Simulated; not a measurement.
# TiPd (Pm-3m): following an unstable mode

Wanted: the energy along a soft mode of TiPd (Pm-3m) and the structure at the end.

Main program and level: unnamed code; DFT PBEsol, scalar-relativistic, plane waves, PAW; PAW set soft_1.

Most raw output is cut from this account.

## Step 1: Set-up

The structure is cubic, space group Pm-3m (No. 221). The conventional cell has a = 3.132 Å, b = 3.132 Å, c = 3.132 Å, α = 90.00°, β = 90.00°, γ = 90.00°. Ti has 8 Pd at 2.71 Å nearest. Pd has 8 Ti at 2.71 Å nearest. Farther neighbours are not listed.

## Step 2: Phonons on a q mesh

The cell comes from relaxations at this level that are not shown. Stability and thermal properties need the whole zone. Linear response on a 4×4×4 q mesh gives force constants as far as a supercell of that size would.

input.yaml reads:

```yaml
crystal:
  lattice:
    - [3.1319259469, 0.0, 0.0]
    - [0.0, 3.1319259469, 0.0]
    - [0.0, 0.0, 3.1319259469]
  atoms:
    - { symbol: Ti, position: [0.5, 0.5, 0.5] }
    - { symbol: Pd, position: [0.0, 0.0, 0.0] }
kpoints:
  mp_grid: { grid: [16, 16, 16] }
hamiltonian:
  xc: pbesol
  pseudopotentials: { kind: paw, paw: { folder: soft_1 }, xc_functional: pbe }
scf:
  occupations: { method: methfessel_paxton, width: 0.2 }
output:
  eigenvalues: true
phonons:
  method: dfpt
  qmesh: [4, 4, 4]
  temperatures: { t_max: 1000, t_step: 50 }
  qpath:
    path:
      - [[0.0, 0.0, 0.0], [0.0, 0.5, 0.0], [0.5, 0.5, 0.0], [0.0, 0.0, 0.0], [0.5, 0.5, 0.5], [0.0, 0.5, 0.0]]
      - [[0.5, 0.5, 0.5], [0.5, 0.5, 0.0]]
    npoints: 10
```

Run with:

```
dft run input.yaml --threads 4 --pin off --max-ram 10240MiB --backend cpu --events-out ev --progress --plain --runs-dir out
```

Elapsed: 11 min, on 4 threads of Arm Neoverse V1, shared host; peak memory 3.7 GiB; 43 min of CPU time.

This step gave:

| Property | Result |
| --- | --- |
| volume per atom | 15.36 Å³ |
| gap on the k-mesh | 0 eV |
| sum-rule residual before enforcement | 1.08e-4 eV/Å² |
| lowest frequency on the path | -89.04 cm⁻¹ |
| point group | m-3m |
| highest frequency on the path or at a solved wavevector | 245.6 cm⁻¹ |
| highest optical mode at the zone centre (no LO-TO term) | 175.2 cm⁻¹ |
| lowest optical zone-centre mode | 175.2 cm⁻¹ |
| lowest mode on the q mesh (acoustic modes at Γ apart) | -86.62 cm⁻¹ |

Frequencies (cm⁻¹) solved at each irreducible wavevector; negative means imaginary. Frequencies by wavevector, by row:

```tsv
q in reciprocal lattice units	star	mode 1	mode 2	mode 3	mode 4	mode 5	mode 6
0 0 0	1	0	0	0	175.2	175.2	175.2
0 0 0.25	6	54.5	54.5	70.7	171.5	171.5	181.9
0 0 -0.5	3	78.1	84.5	84.5	166.8	166.8	242.8
0 0.25 0.25	12	-67	23.8	66.8	160.8	189.7	190.4
0 0.25 -0.5	12	-65.7	-44.4	72.1	160.2	199.6	245.2
0 -0.5 -0.5	3	-84.8	-84.8	42.8	158.1	238.3	238.3
0.25 0.25 0.25	8	-86.6	-23.3	-23.3	181.5	181.5	192.2
0.25 0.25 -0.5	12	-74.1	-52.5	64.3	174.9	184.8	237.4
0.25 -0.5 -0.5	6	-45.4	-45.4	45.1	161.1	228.2	228.2
-0.5 -0.5 -0.5	1	50.7	50.7	50.7	210.4	210.4	210.4
```

Interpolated from a 4×4×4 q mesh. The phonon branches at the labelled points (cm⁻¹):

```tsv
point	branch 1	branch 2	branch 3	branch 4	branch 5	branch 6
Γ	0	0	0	175	175	175
halfway	54	54	71	172	172	182
X	78	84	84	167	167	243
halfway	-66	-44	72	160	200	245
M	-85	-85	43	158	238	238
halfway	-67	24	67	161	190	190
Γ	0	0	0	175	175	175
halfway	-87	-23	-23	182	182	192
R	51	51	51	210	210	210
halfway	-74	-52	64	175	185	237
X	78	84	84	167	167	243
jump to R	51	51	51	210	210	210
halfway	-45	-45	45	161	228	228
M	-85	-85	43	158	238	238
```

Symmetry leaves 10 wavevectors to solve. The lowest mode among them, the acoustic zeros apart, lies at q = (0.25, 0.25, 0.25) and is imaginary, 86.6i cm⁻¹, so the energy falls along it.

## Step 3: The mode frozen in, largest atomic shift 0 Å

The mode followed lies at q = (0.25, 0.25, 0.25) with frequency 86.6i cm⁻¹, the softest among the wavevectors solved. At small amplitude the distorted cell has space group no. 166 by a symmetry search on the positions. The undistorted cell that holds it gives the zero of energy on the same k mesh.

System of this step: TiPd. Symmetry: Pm-3m, No. 221, cubic system. Conventional cell: a = 3.132 Å, b = 3.132 Å, c = 3.132 Å, α = 90.00°, β = 90.00°, γ = 90.00°. Ti has 8 Pd at 2.71 Å nearest. Nearest to Pd lie 8 Ti at 2.71 Å. Farther neighbours are not listed.

input.yaml reads:

```yaml
crystal:
  lattice:
    - [-3.1319259469, 0.0, 3.1319259469]
    - [-3.1319259469, 3.1319259469, 0.0]
    - [-6.2638518938, -3.1319259469, -3.1319259469]
  atoms:
    - { symbol: Ti, position: [0.875, 0.875, 0.375] }
    - { symbol: Ti, position: [0.625, 0.625, 0.125] }
    - { symbol: Ti, position: [0.375, 0.375, 0.875] }
    - { symbol: Ti, position: [0.125, 0.125, 0.625] }
    - { symbol: Pd, position: [0.25, 0.25, 0.25] }
    - { symbol: Pd, position: [0.0, 0.0, 0.0] }
    - { symbol: Pd, position: [0.75, 0.75, 0.75] }
    - { symbol: Pd, position: [0.5, 0.5, 0.5] }
kpoints:
  mp_grid: { grid: [10, 10, 10] }
hamiltonian:
  xc: pbesol
  pseudopotentials: { kind: paw, paw: { folder: soft_1 }, xc_functional: pbe }
scf:
  occupations: { method: methfessel_paxton, width: 0.2 }
output:
  forces: true
  stress: true
  eigenvalues: true
```

Elapsed: 25 s, on 4 threads; peak memory 0.99 GiB.

This step gave:

```
pressure                         : -0.03576 GPa
energy from the undistorted cell : 0 meV/atom
```

The run ends at a pressure of -0.04 GPa.

## Step 4: The mode frozen in, largest atomic shift 0.14 Å

The atoms are moved along the unstable eigenvector, the largest shift by 0.14 Å, with the cell fixed.

input.yaml, the sections that differ from step 3:

```yaml
crystal:
  lattice:
    - [-3.1319259469, 0.0, 3.1319259469]
    - [-3.1319259469, 3.1319259469, 0.0]
    - [-6.2638518938, -3.1319259469, -3.1319259469]
  atoms:
    - { symbol: Ti, position: [0.8814520234, 0.8814520234, 0.3556439299] }
    - { symbol: Ti, position: [0.625, 0.625, 0.125] }
    - { symbol: Ti, position: [0.3685479766, 0.3685479766, 0.8943560701] }
    - { symbol: Ti, position: [0.125, 0.125, 0.625] }
    - { symbol: Pd, position: [0.2436872979, 0.2436872979, 0.2689381062] }
    - { symbol: Pd, position: [0.0063127021, 0.0063127021, -0.0189381062] }
    - { symbol: Pd, position: [0.7563127021, 0.7563127021, 0.7310618938] }
    - { symbol: Pd, position: [0.4936872979, 0.4936872979, 0.5189381062] }
# kpoints, hamiltonian, scf, output: as in step 3
```

Elapsed: 22 s, on 4 threads; peak memory 1 GiB; 86 s of CPU time.

Numbers from this step:

```
pressure                         : -0.1009 GPa
energy from the undistorted cell : -10.28 meV/atom
```

The energy, extrapolated to zero smearing, is -10.28 meV/atom against the undistorted cell.

The run ends at a pressure of -0.10 GPa, with forces up to 0.26 eV/Å.

## Step 5: Energy along the mode, all amplitudes (two of the runs are shown above)

An imaginary frequency means negative curvature, so the energy should fall and then rise again as anharmonic terms take over.

This step gave:

* depth at the lowest point sampled: 10.28 meV/atom
* largest atomic shift at that point: 0.14 Å

Energy from the parent against largest atomic shift:

```tsv
largest atomic shift (Å)	energy from the parent (meV/atom)
0.000	0
0.040	-1.37
0.080	-4.91
0.140	-10.3
0.220	-6.74
0.320	27.8
```

Displacement at unit largest shift by atom:

```tsv
atom	x (Å)	y (Å)	z (Å)	size
Ti1	0.577	0.577	0.577	0.999
Ti2	0.000	0.000	0.000	0.000
Ti3	-0.577	-0.577	-0.577	0.999
Ti4	0.000	0.000	0.000	0.000
Pd5	-0.565	-0.565	-0.565	0.979
Pd6	0.565	0.565	0.565	0.979
Pd7	0.565	0.565	0.565	0.979
Pd8	-0.565	-0.565	-0.565	0.979
```

The lowest of the steps tried is at 0.14 Å, 10.3 meV/atom below the parent; the bottom of the well need not coincide with a step.

## Step 6: Relaxing from the distorted cell

Starting from the lowest point found, all atoms and the cell are let go, so that strain and other modes of the same symmetry can join in.

input.yaml: that of step 4 with these lines changed.

```diff
@@ -25 +25,6 @@
   eigenvalues: true
+relax:
+  adjacent_minimum: "off"
+  f_tol: 0.002
+  max_steps: 120
+  cell: { stress_tol: 0.03 }
```

Wall time 2.4 min (4 threads); peak memory 1 GiB.

The steps of the relaxation:

```tsv
step	energy less that of the first step (eV)	largest force component (eV/Å)	pressure (GPa)	volume (Å³)
1	0.0000	0.1481	-0.10	122.88
2	-0.0157	0.0922	-0.18	122.96
3	-0.0268	0.0697	0.24	122.81
4	-0.0300	0.0229	-0.23	123.03
5	-0.0300	0.0064	0.44	122.57
6	-0.0303	0.0104	-0.07	122.93
7	-0.0304	0.0010	-0.01	122.90
8*	-0.0304	0.0010	-0.01	122.90
```

Relaxation steps marked * repeat the geometry before them on a plane-wave basis chosen anew for their cell, so energy and pressure can jump there. Relaxation step 5 was tried and not accepted.

The run keeps the 12 symmetry operations that it works with, so distortions that break them were not tested.

```tsv
conventional cell, symmetrised	before	after	change
a (Å)	4.429	4.408	-0.5 %
b (Å)	4.429	4.408	-0.5 %
c (Å)	21.699	21.907	+1.0 %
volume (Å³/atom)	15.36	15.36	+0.0 %
```

The atoms that moved most (Å, as changes of fractional coordinates times the final cell):

```tsv
atom	dx	dy	dz	length
Pd6	0.052	0.052	0.052	0.089
Pd5	-0.052	-0.052	-0.052	0.089
Ti1	0.029	0.029	0.029	0.050
Ti3	-0.029	-0.029	-0.029	0.050
Pd8	0.009	0.009	0.009	0.016
Pd7	-0.009	-0.009	-0.009	0.016
```

This step gave:

- pressure: -0.01261 GPa

The distorted start has space group R-3m; the relaxation ends in R-3m.

## Step 7: The new phase in its own primitive cell

The relaxed structure is symmetrised, reduced to its primitive cell and relaxed tightly, as its phonons need.

input.yaml, the sections that differ from step 6:

```yaml
crystal:
  lattice:
    - [2.204169262, 1.2725777167, 7.3023913087]
    - [-2.204169262, 1.2725777167, 7.3023913087]
    - [0.0, -2.5451554335, 7.3023913087]
  atoms:
    - { symbol: Ti, position: [0.2587187908, 0.2587187908, 0.2587187908] }
    - { symbol: Ti, position: [0.0, 0.0, 0.0] }
    - { symbol: Ti, position: [0.7412812092, 0.7412812092, 0.7412812092] }
    - { symbol: Ti, position: [0.5, 0.5, 0.5] }
    - { symbol: Pd, position: [0.6146150217, 0.6146150217, 0.6146150217] }
    - { symbol: Pd, position: [0.3853849783, 0.3853849783, 0.3853849783] }
    - { symbol: Pd, position: [0.1306013795, 0.1306013795, 0.1306013795] }
    - { symbol: Pd, position: [0.8693986205, 0.8693986205, 0.8693986205] }
kpoints:
  mp_grid: { grid: [9, 9, 9] }
relax:
  adjacent_minimum: "off"
  f_tol: 0.001
  max_steps: 60
  cell: { stress_tol: 0.01 }
# hamiltonian, scf, output: as in step 6
```

Wall time 77 s (4 threads); peak memory 0.9 GiB.

Little changed from the start: no atom moved by 0.005 Å and no cell edge by 0.1 %.

This step gave:

```yaml
pressure: -0.002572 GPa
```

The largest force component left is 0.28 meV/Å and the pressure is -0.003 GPa, within the tolerances set. The cell now holds 15.36 Å³/atom.

## Step 8: Modes of the new phase, k-mesh 9×9×9

A relaxed structure may still be a saddle point, so its zone-centre modes are computed. No field response is asked, since the mesh shows no gap.

input.yaml, the sections that differ from step 7:

```yaml
crystal:
  lattice:
    - [2.2037593216, 1.2723410375, 7.3046331441]
    - [-2.2037593216, 1.2723410375, 7.3046331441]
    - [0.0, -2.5446820751, 7.3046331441]
  atoms:
    - { symbol: Ti, position: [0.2588365358, 0.2588365358, 0.2588365358] }
    - { symbol: Ti, position: [0.0, 0.0, 0.0] }
    - { symbol: Ti, position: [0.7411634642, 0.7411634642, 0.7411634642] }
    - { symbol: Ti, position: [0.5, 0.5, 0.5] }
    - { symbol: Pd, position: [0.6145223451, 0.6145223451, 0.6145223451] }
    - { symbol: Pd, position: [0.3854776549, 0.3854776549, 0.3854776549] }
    - { symbol: Pd, position: [0.1305878372, 0.1305878372, 0.1305878372] }
    - { symbol: Pd, position: [0.8694121628, 0.8694121628, 0.8694121628] }
output:
  eigenvalues: true
phonons:
  method: dfpt
# kpoints, hamiltonian, scf: as in step 7
# relax: removed
```

Run time: 25 min. Hardware: 4 threads; peak memory 5.5 GiB; 1.6 h of CPU time.

This step gave:

| Item | Value |
| --- | --- |
| sum-rule residual before enforcement | 1.06e-4 eV/Å² |
| point group | -3m |
| highest optical mode at the zone centre (no LO-TO term) | 268.0 cm⁻¹ |
| lowest optical zone-centre mode | -3.77 cm⁻¹ |

Patterns of degenerate modes are one choice out of their space. Modes at Γ, with each element's share of the kinetic energy:

```tsv
mode	frequency (cm⁻¹)	symmetry	Ti %	Pd %
1	-3.8	Eg	20	80
2	-3.8	Eg	20	80
3	0.0	acoustic	31	69
4	0.0	acoustic	31	69
5	0.0	acoustic	31	69
6	64.5	Eu	21	79
7	64.5	Eu	21	79
8	82.1	A2u	10	90
9	98.0	A1g	20	80
10	111.9	A1g	10	90
11	113.0	Eg	0	100
12	113.0	Eg	0	100
13	160.7	A2u	74	26
14	175.1	A1g	70	30
15	184.7	Eu	75	25
16	184.7	Eu	75	25
17	196.5	Eu	81	19
18	196.5	Eu	81	19
19	209.1	A2u	97	3
20	211.7	Eg	80	20
21	211.7	Eg	80	20
22	234.6	Eu	92	8
23	234.6	Eu	92	8
24	268.0	A2u	88	12
```

Displacements in mode 6 (64.5 cm⁻¹), the largest set to 1:
```
Ti1  0.00 -0.35  0.00
Ti2  0.00 -0.91  0.00
Ti3  0.00 -0.35  0.00
Ti4  0.00  0.96  0.00
Pd5  0.00 -0.85  0.00
Pd6  0.00 -0.85  0.00
Pd7  0.00  1.00  0.00
Pd8  0.00  1.00  0.00
```

Displacements in mode 8 (82.1 cm⁻¹), the largest set to 1:
```
Ti1  0.00  0.00  0.02
Ti2  0.00  0.00  0.42
Ti3  0.00  0.00  0.02
Ti4  0.00  0.00 -0.85
Pd5  0.00  0.00 -0.91
Pd6  0.00  0.00 -0.91
Pd7  0.00  0.00  1.00
Pd8  0.00  0.00  1.00
```

Before it was imposed, the acoustic sum rule was missed by 1.1e-4 eV/Å². Small misses are needed for a sound result but don't prove that mesh and cutoff are converged. The lowest optical mode is slightly imaginary, 3.8i cm⁻¹, too near zero to call.

## Step 9: Results

```yaml
unstable_mode_of_the_parent: q = (0.25, 0.25, 0.25), 87i cm⁻¹
depth_at_the_lowest_point_sampled: 10.3 meV/atom
largest_atomic_shift_at_that_point: 0.14 Å
space_group_reached_within_0p01_a: R-3m
energy_gained_over_the_parent_first_relaxation_on_the_mesh_of_the_frozen_mode: 14.0 meV/atom
volume_per_atom_phase_reached: 15.4 Å³
lowest_optical_zone_centre_mode_phase_reached: -3.8 cm⁻¹
highest_optical_mode_at_the_zone_centre_no_lo_to_term_phase_reached: 268 cm⁻¹
```

**Reading.** Along this mode the structure falls into R-3m, 14.0 meV/atom below the parent. At the parent's cell the well is 10.28 meV/atom deep on the steps tried, with its lowest point at a shift of 0.14 Å. Relaxing atoms and cell changes the gain by +3.73 meV/atom against the lowest step (energies at zero smearing). The lowest mode at the zone centre of the new cell, 3.8i cm⁻¹, is too near zero to call. Of the 4 patterns followed to their end from this parent, this one ends 77.2 meV/atom above the lowest, Pmma. Each path keeps the symmetry of its pattern, so a lower phase may lie along a pattern not tried. With no gap, or one that is small against the smearing, the frequencies hang on the k mesh and the smearing, most of all near Kohn anomalies. An optical mode within 15 cm⁻¹ of zero is at the mercy of small errors in the force constants, and even its sign is uncertain. The PAW files were made for PBE and serve the other functionals too. A phonon run warned that its eigensolver left some bands unconverged in a pass.

[Logs are printed without paths, hosts, clocks, repeated set-up lines and the standing remarks that a program may print on its own settings, such as how far it seeks lower states.]

[Hosts, paths, dates, database ids (printed as entryN), source tags and the programs' standing remarks are cut or masked in the printed files.]
